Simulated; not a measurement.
# Be with Ti on a Be site: unfolded bands, part 3 of 3

Wanted: the spectral function A(k,E) of Be with Ti on a Be site along the parent's path.

DFT, PBE, plane-wave PAW, default files, scalar-relativistic.

So far. Step 2 (The host crystal): At -2.9 GPa the cell is away from the equilibrium volume of this level: left free, it would shrink.

## 4. Effective bands (continued)

Electrostatic potential energy in the ac plane at fractional y = 0.917, through the centre, with atoms of Be and Ti within 0.45 Å of it. With pseudopotentials it is smooth inside the atoms' cores, unlike the true potential.

Ten even steps from '0' (-32 eV) to '9' (9 eV), each cell a mean:
```
9950038998999999
9951048864579999
9986688621148999
9999998410037999
9999998410148999
9899999632379999
9899999977889999
9999999999975689
9999999999820179
8789999999710169
5237999999842588
2006999899988898
3027999899999998
7678999999999999
9998899999999999
9973369999999999
```
Columns run along a (5.8 Å; values clipped at the 3rd and 97th percentile), rows up along c (5.8 Å). Atoms in or near the plane, at fractional coordinates: Be at (0.24, 0.94), Be at (0.77, 0.41), Ti at (0.58, 0.75), Be at (0.09, 0.26).

Valence density in the ac plane at fractional y = 0.917, through the centre, with atoms of Be and Ti within 0.45 Å of it. It is the smooth field of the valence electrons, not physical close to the nuclei.

Values in e/Å³, 16 rows by 16 columns, each cell a mean:
```
0.2 0.3 0.3 0.2 0.1 0.2 0.3 0.3 0.2 0.3 0.3 0.3 0.3 0.3 0.3 0.2
0.3 0.3 0.2 0.2 0.2 0.3 0.3 0.3 0.6 1.1 0.9 0.5 0.3 0.3 0.3 0.3
0.3 0.3 0.3 0.3 0.3 0.3 0.3 0.7 3.3 5.8 4.4 1.4 0.4 0.3 0.3 0.3
0.3 0.3 0.3 0.3 0.3 0.2 0.3 1.3 6.4 9.6 7.4 2.3 0.4 0.2 0.3 0.3
0.3 0.3 0.3 0.3 0.2 0.2 0.3 1.2 5.6 8.2 5.9 1.6 0.3 0.2 0.2 0.3
0.2 0.3 0.3 0.3 0.2 0.2 0.2 0.5 2.0 2.9 1.8 0.6 0.3 0.2 0.2 0.2
0.2 0.2 0.3 0.3 0.2 0.2 0.2 0.2 0.3 0.4 0.4 0.3 0.3 0.3 0.2 0.2
0.2 0.2 0.3 0.3 0.2 0.2 0.2 0.2 0.2 0.2 0.3 0.3 0.3 0.3 0.2 0.2
0.3 0.3 0.3 0.3 0.2 0.2 0.2 0.2 0.2 0.2 0.3 0.2 0.2 0.2 0.3 0.3
0.3 0.3 0.3 0.3 0.3 0.3 0.2 0.2 0.2 0.3 0.3 0.2 0.1 0.2 0.3 0.3
0.3 0.2 0.2 0.3 0.3 0.3 0.3 0.3 0.3 0.3 0.3 0.2 0.2 0.3 0.3 0.3
0.2 0.1 0.2 0.3 0.3 0.3 0.3 0.3 0.3 0.3 0.3 0.3 0.3 0.3 0.3 0.3
0.2 0.2 0.2 0.3 0.3 0.2 0.2 0.2 0.3 0.3 0.3 0.3 0.3 0.3 0.3 0.3
0.3 0.3 0.3 0.3 0.3 0.2 0.2 0.2 0.3 0.3 0.3 0.3 0.2 0.2 0.2 0.2
0.3 0.3 0.3 0.3 0.3 0.2 0.2 0.2 0.2 0.3 0.3 0.3 0.3 0.2 0.2 0.2
0.2 0.3 0.3 0.3 0.2 0.2 0.3 0.2 0.2 0.2 0.3 0.3 0.3 0.3 0.2 0.2
```
Columns run along a (5.8 Å), rows up along c (5.8 Å). Atoms in or near the plane, at fractional coordinates: Be at (0.24, 0.94), Be at (0.77, 0.41), Ti at (0.58, 0.75), Be at (0.09, 0.26).

Recipe: projected DOS times atomic cross section and asymmetry factor (linear light, 54.7° from the polarisation), occupied states only, Fermi edge at 20 K, a Lorentzian width of 0.05 eV growing by 0 eV per eV of binding energy, and a resolution of 0.2 eV. Curves are cut 10 eV under the photon energy, above any shell that the free atom's threshold puts out of reach, or at the lower edge of the window: 11.2 eV at 21.2 eV, 12.8 eV at 40.8 eV, 12.8 eV at 1486.7 eV, 12.8 eV at 8047.8 eV and 12.8 eV at 9251.7 eV. A star in tables and legends marks shells that hold the states left over by the projection (32.5 % of the filled ones), a stand-in for orbitals that the files don't project on. Matrix elements of the solid and inelastic losses aren't modelled, nor non-dipole terms, which matter above 3 keV.

How the area divides among the shells (%):

```csv
shell,21.2 eV,40.8 eV,1486.7 eV,8047.8 eV,9251.7 eV
Be 2s,53.8,48.0,65.1,48.9,46.8
Ti 4s,0.3,0.5,14.7,47.2,49.8
Ti 4p*,0.1,0.1,2.0,1.6,1.5
Ti 3d,27.0,44.3,18.0,2.4,1.9
Be 2p*,18.8,7.2,0.3,0.0,0.0
```

States with weight above 0.08 nearest the zero at Γ of the zone, within the window kept, -9.0 to 3.7 eV (levels that the program groups as degenerate share a row):

```csv
E (eV),"weight, total"
-4.74,0.39
-3.65,0.56
-1.39,0.12
0.43,0.48
3.29,0.36
```

States with weight above 0.08 nearest the zero at M of the zone, within the window kept, -9.0 to 3.7 eV (levels that the program groups as degenerate share a row):

```csv
E (eV),"weight, total"
-5.13,0.24
-5.05,0.17
-4.54,0.14
-4.46,0.43
-3.18,0.57
-2.75,0.24
0.94,0.20
2.35,0.18
3.24,0.18
```

States with weight above 0.08 nearest the zero at K of the zone, within the window kept, -9.0 to 3.7 eV (levels that the program groups as degenerate share a row):

```csv
E (eV),"weight, total"
-3.24,0.27
-2.38,0.49
-1.84,0.52
-1.41,0.69
-1.20,0.17
-0.73,0.16
0.12,0.21
1.08,0.17
```

States with weight above 0.08 nearest the zero at A of the zone, within the window kept, -9.0 to 3.7 eV (levels that the program groups as degenerate share a row):

```csv
E (eV),"weight, total"
-8.98,0.75
-8.62,0.21
-7.41,0.15
```

The largest force component on a free atom is 0.022 eV/Å, so the atoms are at rest for these settings too. At the Fermi level the DOS is 6.79 states/eV a cell.

## 5. What came out

```
least gap of the main run, on its meshes and path                                                       : under 0.05 eV or none
weight of the stored levels near the edges (6 eV each way at most) held by levels of under half a state : 77 %, in 16.6 levels a point
strongest listed peak within 13 eV of the zero, at 1486.7 eV                                            : 4.7 eV binding, mostly Be 2s
strongest listed peak within 13 eV of the zero, at 21.2 eV                                              : 0.1 eV binding, mostly Ti 3d
Ti 3d centre of the filled part                                                                         : -2.26 eV (3.9 states an atom)
```

In words: In Be with Ti on a Be site, 3 % of the unfolded weight of the stored levels near the edges (6 eV each way at most) lies in levels of weight 0.8 or more, which follow one band of the small cell, and 77 % in levels under 0.5; close or degenerate levels can share a band's weight without a visible splitting, and the cell has no clear gap on its mesh. At 21.2 eV the valence spectrum has its highest listed peaks within 10.8 eV at 0.1 eV (Ti 3d), 0.9 eV (Ti 3d), 2.1 eV (mixed, Ti 3d leading), 3.6 eV (mixed, Be 2s leading) and 4.7 eV (Be 2s). At 1486.7 eV the valence spectrum has its highest listed peaks within 12.4 eV at 3.6 eV (Be 2s), 4.7 eV (Be 2s), 5.3 eV (Be 2s), 6.0 eV (Be 2s) and 6.5 eV (Be 2s). The shell named is the one with most of the intensity, cross sections included, not always the one with most states there. Point labels of the unfolded spectra are those of the small cell's ideal zone; band tables of other cells use their own zones, and a strained cell shifts the points a little. One cell of 24 atoms and one direction of each star were sampled; over many such cells the split levels would merge into broadened bands.

Wall times in the study that this comes from, which may hold more runs than are used here (PBE, cutoff 420 eV), all on 2 threads of Arm Neoverse V1, shared host:

| run | formula | atoms | k-mesh | wall time |
| --- | --- | --- | --- | --- |
| SCF | Be | 2 | 12×12×6 | 0.43 s |
| relaxation of atoms | TiBe23 | 24 | 6×6×6 | 69 s |
| SCF, states at listed k-points and DOS | TiBe23 | 24 | 6×6×6 | 63 s |

[Logs are printed without paths, hosts, clocks, repeated set-up lines and the standing remarks that a program may print on its own settings, such as how far it seeks lower states.]

[Hosts, paths, dates, database ids (printed as entryN), source tags and the programs' standing remarks are cut or masked in the printed files.]

[Maps of the electrostatic potential energy from the program leave out the sawtooth potential of an applied field or a dipole correction, so their vacuum need not be flat; work functions include it.]
